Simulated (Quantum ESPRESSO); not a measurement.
## HfCo: parallel and opposed starts

A self-consistent run ends on one state, which hangs on the start. Several orders of HfCo are started in Quantum ESPRESSO and their energies compared.

Calculated with Quantum ESPRESSO 7.5; PBEsol; plane waves with GBRV 1.5 PBEsol potentials, no spin-orbit coupling.

## (1) The starting structure

Symmetry: Pm-3m, No. 221, cubic system. The conventional cell has a = 3.164 Å, b = 3.164 Å, c = 3.164 Å, α = 90.00°, β = 90.00°, γ = 90.00°. Nearest to Hf lie 8 Co at 2.74 Å. Co has 8 Hf at 2.74 Å nearest. Farther neighbours are not listed.

Coordinates:

```
CELL_PARAMETERS angstrom
3.16400 0.00000 0.00000
0.00000 3.16400 0.00000
0.00000 0.00000 3.16400
ATOMIC_POSITIONS crystal
Hf 0.50000 0.50000 0.50000
Co 0.00000 0.00000 0.00000
```

The cell comes from the Crystallography Open Database.

## (2) Run 1 (ferro +)

The signs are those of the starting moments on the seeded atoms, the atoms that are given a moment.

ASE passes magmoms on as starting_magnetization. pw.x reads values of 1 or more as Bohr magnetons; where all are smaller, it reads them as fractions of the valence charge.

pw.py reads:

```python
from ase import Atoms
from ase.calculators.espresso import Espresso, EspressoProfile

atoms = Atoms(['Hf', 'Co'],
    cell=[[3.164, 0.0, 0.0],
         [0.0, 3.164, 0.0],
         [0.0, 0.0, 3.164]],
    scaled_positions=[[0.5, 0.5, 0.5],
         [0.0, 0.0, 0.0]],
    pbc=True,
    magmoms=[0.0, 2.0])
input_data = {
    'control': {'calculation': 'scf', 'prefix': 'pwscf', 'outdir': './tmp', 'disk_io': 'nowf', 'tprnfor': True, 'tstress': True},
    'system': {'ecutwfc': 40.0, 'ecutrho': 280.0, 'nbnd': 22, 'occupations': 'smearing', 'smearing': 'fd', 'degauss': 0.00999582, 'nspin': 2},
    'electrons': {'conv_thr': 4e-09, 'electron_maxstep': 150, 'mixing_beta': 0.3},
}
atoms.calc = Espresso(
    profile=EspressoProfile(command='mpirun -n 4 pw.x -nk 4', pseudo_dir='pseudo'),
    pseudopotentials={'Hf': 'hf_pbesol_v1.uspp.F.UPF', 'Co': 'co_pbesol_v1.2.uspp.F.UPF'},
    input_data=input_data,
    kpts=(8, 8, 8),
    koffset=(0, 0, 0))
atoms.get_potential_energy()
energy = atoms.calc.results['free_energy']
print(f'free energy: {energy:.6f} eV')
print('site moments (muB):', atoms.get_magnetic_moments().round(3))
```

espresso.pwi reads:

```
&CONTROL
   calculation      = 'scf'
   tstress          = .true.
   tprnfor          = .true.
   outdir           = './tmp'
   prefix           = 'pwscf'
   disk_io          = 'nowf'
   pseudo_dir       = 'pseudo'
/
&SYSTEM
   nbnd             = 22
   ecutwfc          = 40.0
   ecutrho          = 280.0
   occupations      = 'smearing'
   degauss          = 0.00999582
   smearing         = 'fd'
   nspin            = 2
   starting_magnetization(1) = 0.0
   starting_magnetization(2) = 2.0
   ntyp             = 2
   nat              = 2
   ibrav            = 0
/
&ELECTRONS
   electron_maxstep = 150
   conv_thr         = 4e-09
   mixing_beta      = 0.3
/
&IONS
/
&CELL
/
&FCP
/
&RISM
/
ATOMIC_SPECIES
Hf  178.49 hf_pbesol_v1.uspp.F.UPF
Co  58.933194 co_pbesol_v1.2.uspp.F.UPF

K_POINTS automatic
8 8 8  0 0 0

CELL_PARAMETERS angstrom
3.16400000000000 0.00000000000000 0.00000000000000
0.00000000000000 3.16400000000000 0.00000000000000
0.00000000000000 0.00000000000000 3.16400000000000

ATOMIC_POSITIONS angstrom
Hf  1.5820000000 1.5820000000 1.5820000000  
Co  0.0000000000 0.0000000000 0.0000000000
```

Started as:

```sh
> OMP_NUM_THREADS=1 python3 pw.py > pw.log
```

The program printed:

```text
free energy: -6215.933759 eV
site moments (muB): [-0.045  0.581]

--- espresso.pwo ---
Program PWSCF v.7.5 starts

Warning: card &CELL ignored
Warning: card &FCP ignored
Warning: card &RISM ignored

     Message from routine setup:
     using ibrav=0 with symmetry is DISCOURAGED, use correct ibrav instead

     K-points division:     npool     =       4
     Subspace diagonalization in iterative solution of the eigenvalue problem:

     G-vector sticks info
     --------------------
     sticks:   dense  smooth     PW     G-vecs:    dense   smooth      PW
     Sum         793     441    145                16879     7153    1357

     Using Slab Decomposition

     bravais-lattice index     =            0
     lattice parameter (alat)  =       5.9791  a.u.
     unit-cell volume          =     213.7500 (a.u.)^3
     number of atoms/cell      =            2
     number of atomic types    =            2
     number of electrons       =        29.00
     number of Kohn-Sham states=           22
     kinetic-energy cutoff     =      40.0000  Ry
     charge density cutoff     =     280.0000  Ry
     scf convergence threshold =      4.0E-09
     mixing beta               =       0.3000
     number of iterations used =            8  plain     mixing
     Exchange-correlation= SLA  PW   PSX  PSC
                           (   1   4  10   8   0   0   0)

     celldm(1)=   5.979093  celldm(2)=   0.000000  celldm(3)=   0.000000
     celldm(4)=   0.000000  celldm(5)=   0.000000  celldm(6)=   0.000000

     crystal axes: (cart. coord. in units of alat)
               a(1) = (   1.000000   0.000000   0.000000 )
               a(2) = (   0.000000   1.000000   0.000000 )
               a(3) = (   0.000000   0.000000   1.000000 )

     reciprocal axes: (cart. coord. in units 2 pi/alat)
               b(1) = (  1.000000  0.000000  0.000000 )
               b(2) = (  0.000000  1.000000  0.000000 )
               b(3) = (  0.000000  0.000000  1.000000 )

     PseudoPot. # 1 for Hf read from file:
     hf_pbesol_v1.uspp.F.UPF
     Pseudo is Ultrasoft + core correction, Zval = 12.0
     Generated by new atomic code, or converted to UPF format
     Using radial grid of  921 points,  8 beta functions with:
                l(1) =   0
                l(2) =   0
                l(3) =   0
                l(4) =   1
                l(5) =   1
                l(6) =   2
                l(7) =   2
                l(8) =   3
     Q(r) pseudized with  6 coefficients,  rinner =    1.200   1.200   1.200
                                                       1.200   1.200   1.200
                                                       1.200

     PseudoPot. # 2 for Co read from file:
     co_pbesol_v1.2.uspp.F.UPF
     Pseudo is Ultrasoft + core correction, Zval = 17.0
     Generated by new atomic code, or converted to UPF format
     Using radial grid of  863 points,  6 beta functions with:
                l(1) =   0
                l(2) =   0
                l(3) =   1
                l(4) =   1
                l(5) =   2
                l(6) =   2
     Q(r) pseudized with  8 coefficients,  rinner =    1.200   1.200   1.200
                                                       1.200   1.200

     atomic species   valence    mass     pseudopotential
     Hf               12.00   178.49000     Hf( 1.00)
     Co               17.00    58.93319     Co( 1.00)

     Starting magnetic structure
     atomic species   magnetization
     Hf              0.000
     Co              0.118

     48 Sym. Ops., with inversion, found

   Cartesian axes

     site n.     atom                  positions (alat units)
         1        Hf     tau(   1) = (   0.5000000   0.5000000   0.5000000  )
         2        Co     tau(   2) = (   0.0000000   0.0000000   0.0000000  )

     number of k points=    35  Fermi-Dirac smearing, width (Ry)=  0.0100
                       cart. coord. in units 2pi/alat
        k(    1) = (   0.0000000   0.0000000   0.0000000), wk =   0.0019531
        k(    2) = (   0.0000000   0.0000000   0.1250000), wk =   0.0117188
        k(    3) = (   0.0000000   0.0000000   0.2500000), wk =   0.0117188
        k(    4) = (   0.0000000   0.0000000   0.3750000), wk =   0.0117188
        k(    5) = (   0.0000000   0.0000000  -0.5000000), wk =   0.0058594
        [... 30 further k-points ...]

     Dense  grid:    16879 G-vectors     FFT dimensions: (  32,  32,  32)

     Smooth grid:     7153 G-vectors     FFT dimensions: (  25,  25,  25)

     Check: negative core charge=   -0.000014
     Generating pointlists ...
     new r_m :   0.3572 (alat units)  2.1359 (a.u.) for type    1
     new r_m :   0.3572 (alat units)  2.1359 (a.u.) for type    2

     Initial potential from superposition of free atoms

     starting charge      26.0000, renormalised to      29.0000

     negative rho (up, down):  5.851E-02 5.855E-02
     Starting wfcs are   26 randomized atomic wfcs

     Self-consistent Calculation

     iteration #  1     ecut=    40.00 Ry     beta= 0.30
     Davidson diagonalization with overlap
     ethr =  1.00E-02,  avg # of iterations =  4.6

     negative rho (up, down):  5.467E-02 5.467E-02

     total energy              =    -444.98181045 Ry
     estimated scf accuracy    <      45.39407361 Ry

     total magnetization       =     0.21 Bohr mag/cell
     absolute magnetization    =     0.23 Bohr mag/cell

     iteration #  2     ecut=    40.00 Ry     beta= 0.30
     Davidson diagonalization with overlap
     ethr =  1.00E-02,  avg # of iterations =  3.0

     negative rho (up, down):  5.368E-02 5.367E-02

     total energy              =    -456.33364632 Ry
     estimated scf accuracy    <      18.45022468 Ry

     total magnetization       =     0.16 Bohr mag/cell
     absolute magnetization    =     0.18 Bohr mag/cell

     iteration #  3     ecut=    40.00 Ry     beta= 0.30
     Davidson diagonalization with overlap
     ethr =  1.00E-02,  avg # of iterations =  2.0

     negative rho (up, down):  5.365E-02 5.363E-02

     total energy              =    -457.08806225 Ry
     estimated scf accuracy    <       2.76373716 Ry

     total magnetization       =     0.27 Bohr mag/cell
     absolute magnetization    =     0.28 Bohr mag/cell

     [... further iterations left out ...]

     iteration # 22     ecut=    40.00 Ry     beta= 0.30
     Davidson diagonalization with overlap
     ethr =  8.42E-10,  avg # of iterations =  2.0

     negative rho (up, down):  5.524E-02 5.516E-02

     total energy              =    -456.86274325 Ry
     estimated scf accuracy    <       0.00000007 Ry

     total magnetization       =     0.45 Bohr mag/cell
     absolute magnetization    =     0.64 Bohr mag/cell

     iteration # 23     ecut=    40.00 Ry     beta= 0.30
     Davidson diagonalization with overlap
     ethr =  2.29E-10,  avg # of iterations =  2.2

     negative rho (up, down):  5.525E-02 5.516E-02

     total energy              =    -456.86271588 Ry
     estimated scf accuracy    <       0.00000009 Ry

     total magnetization       =     0.45 Bohr mag/cell
     absolute magnetization    =     0.65 Bohr mag/cell

     iteration # 24     ecut=    40.00 Ry     beta= 0.30
     Davidson diagonalization with overlap
     ethr =  2.29E-10,  avg # of iterations =  4.7

     negative rho (up, down):  5.525E-02 5.516E-02

     total energy              =    -456.86274449 Ry
     estimated scf accuracy    <       0.00000003 Ry

     total magnetization       =     0.48 Bohr mag/cell
     absolute magnetization    =     0.69 Bohr mag/cell

     iteration # 25     ecut=    40.00 Ry     beta= 0.30
     Davidson diagonalization with overlap
     ethr =  1.17E-10,  avg # of iterations =  2.1

     negative rho (up, down):  5.525E-02 5.516E-02

     Magnetic moment per site  (integrated on atomic sphere of radius R)
     atom   1 (R=0.357)  charge=  9.3518  magn= -0.0449
     atom   2 (R=0.357)  charge= 16.2071  magn=  0.5813

     End of self-consistent calculation

     [... lines left out ...]
     the Fermi energy is    16.6834 ev

!    total energy              =    -456.86274461 Ry
     estimated scf accuracy    <          2.7E-09 Ry
     smearing contrib. (-TS)   =      -0.00944966 Ry
     internal energy E=F+TS    =    -456.85329495 Ry

     The total energy is F=E-TS. E is the sum of the following terms:
     one-electron contribution =    -208.26404370 Ry
     hartree contribution      =     119.22032883 Ry
     xc contribution           =    -107.61299756 Ry
     ewald contribution        =    -260.19658252 Ry

     total magnetization       =     0.48 Bohr mag/cell
     absolute magnetization    =     0.69 Bohr mag/cell

     convergence has been achieved in  25 iterations

     negative rho (up, down):  5.525E-02 5.516E-02

     Forces acting on atoms (cartesian axes, Ry/au):

     atom    1 type  1   force =     0.00000000    0.00000000    0.00000000
     atom    2 type  2   force =     0.00000000    0.00000000    0.00000000

     Total force =     0.000000     Total SCF correction =     0.000000

     Computing stress (Cartesian axis) and pressure

     negative rho (up, down):  5.525E-02 5.516E-02
          total   stress  (Ry/bohr**3)                   (kbar)     P=      -81.26
  -0.00055238   0.00000000   0.00000000          -81.26        0.00        0.00
   0.00000000  -0.00055238   0.00000000            0.00      -81.26        0.00
   0.00000000   0.00000000  -0.00055238            0.00        0.00      -81.26

=------------------------------------------------------------------------------=
   JOB DONE.
=------------------------------------------------------------------------------=
```

Elapsed: 13 s, on 4 MPI ranks of Intel Xeon Platinum 8488C (Sapphire Rapids), shared host; peak memory 0.47 GiB; 48 s of CPU time.

Spin moment in the atom's sphere by atom:

```csv
atom,spin moment in the atom's sphere (μB)
Hf1,-0.045
Co2,0.581
```

Read from the output:

```yaml
smearing_term_ts: 0.1286 eV
pressure: -8.126 GPa
magnetization: 0.478 μB
absolute_magnetization: 0.687 μB
final_state: ferromagnetic
```

(Part 1 of 3 ends here.)

[Logs and program files are shortened in this print: banners, set-up blocks, solver, clock and traceback lines can be left out without a mark of their own.]

[Logs are printed without paths, hosts, clocks, repeated set-up lines and the standing remarks that a program may print on its own settings, such as how far it seeks lower states.]

[Hosts, paths, dates, database ids (printed as entryN), source tags and the programs' standing remarks are cut or masked in the printed files.]

[Where a cell is said to come from a database of computed structures, the database is the Materials Project.]
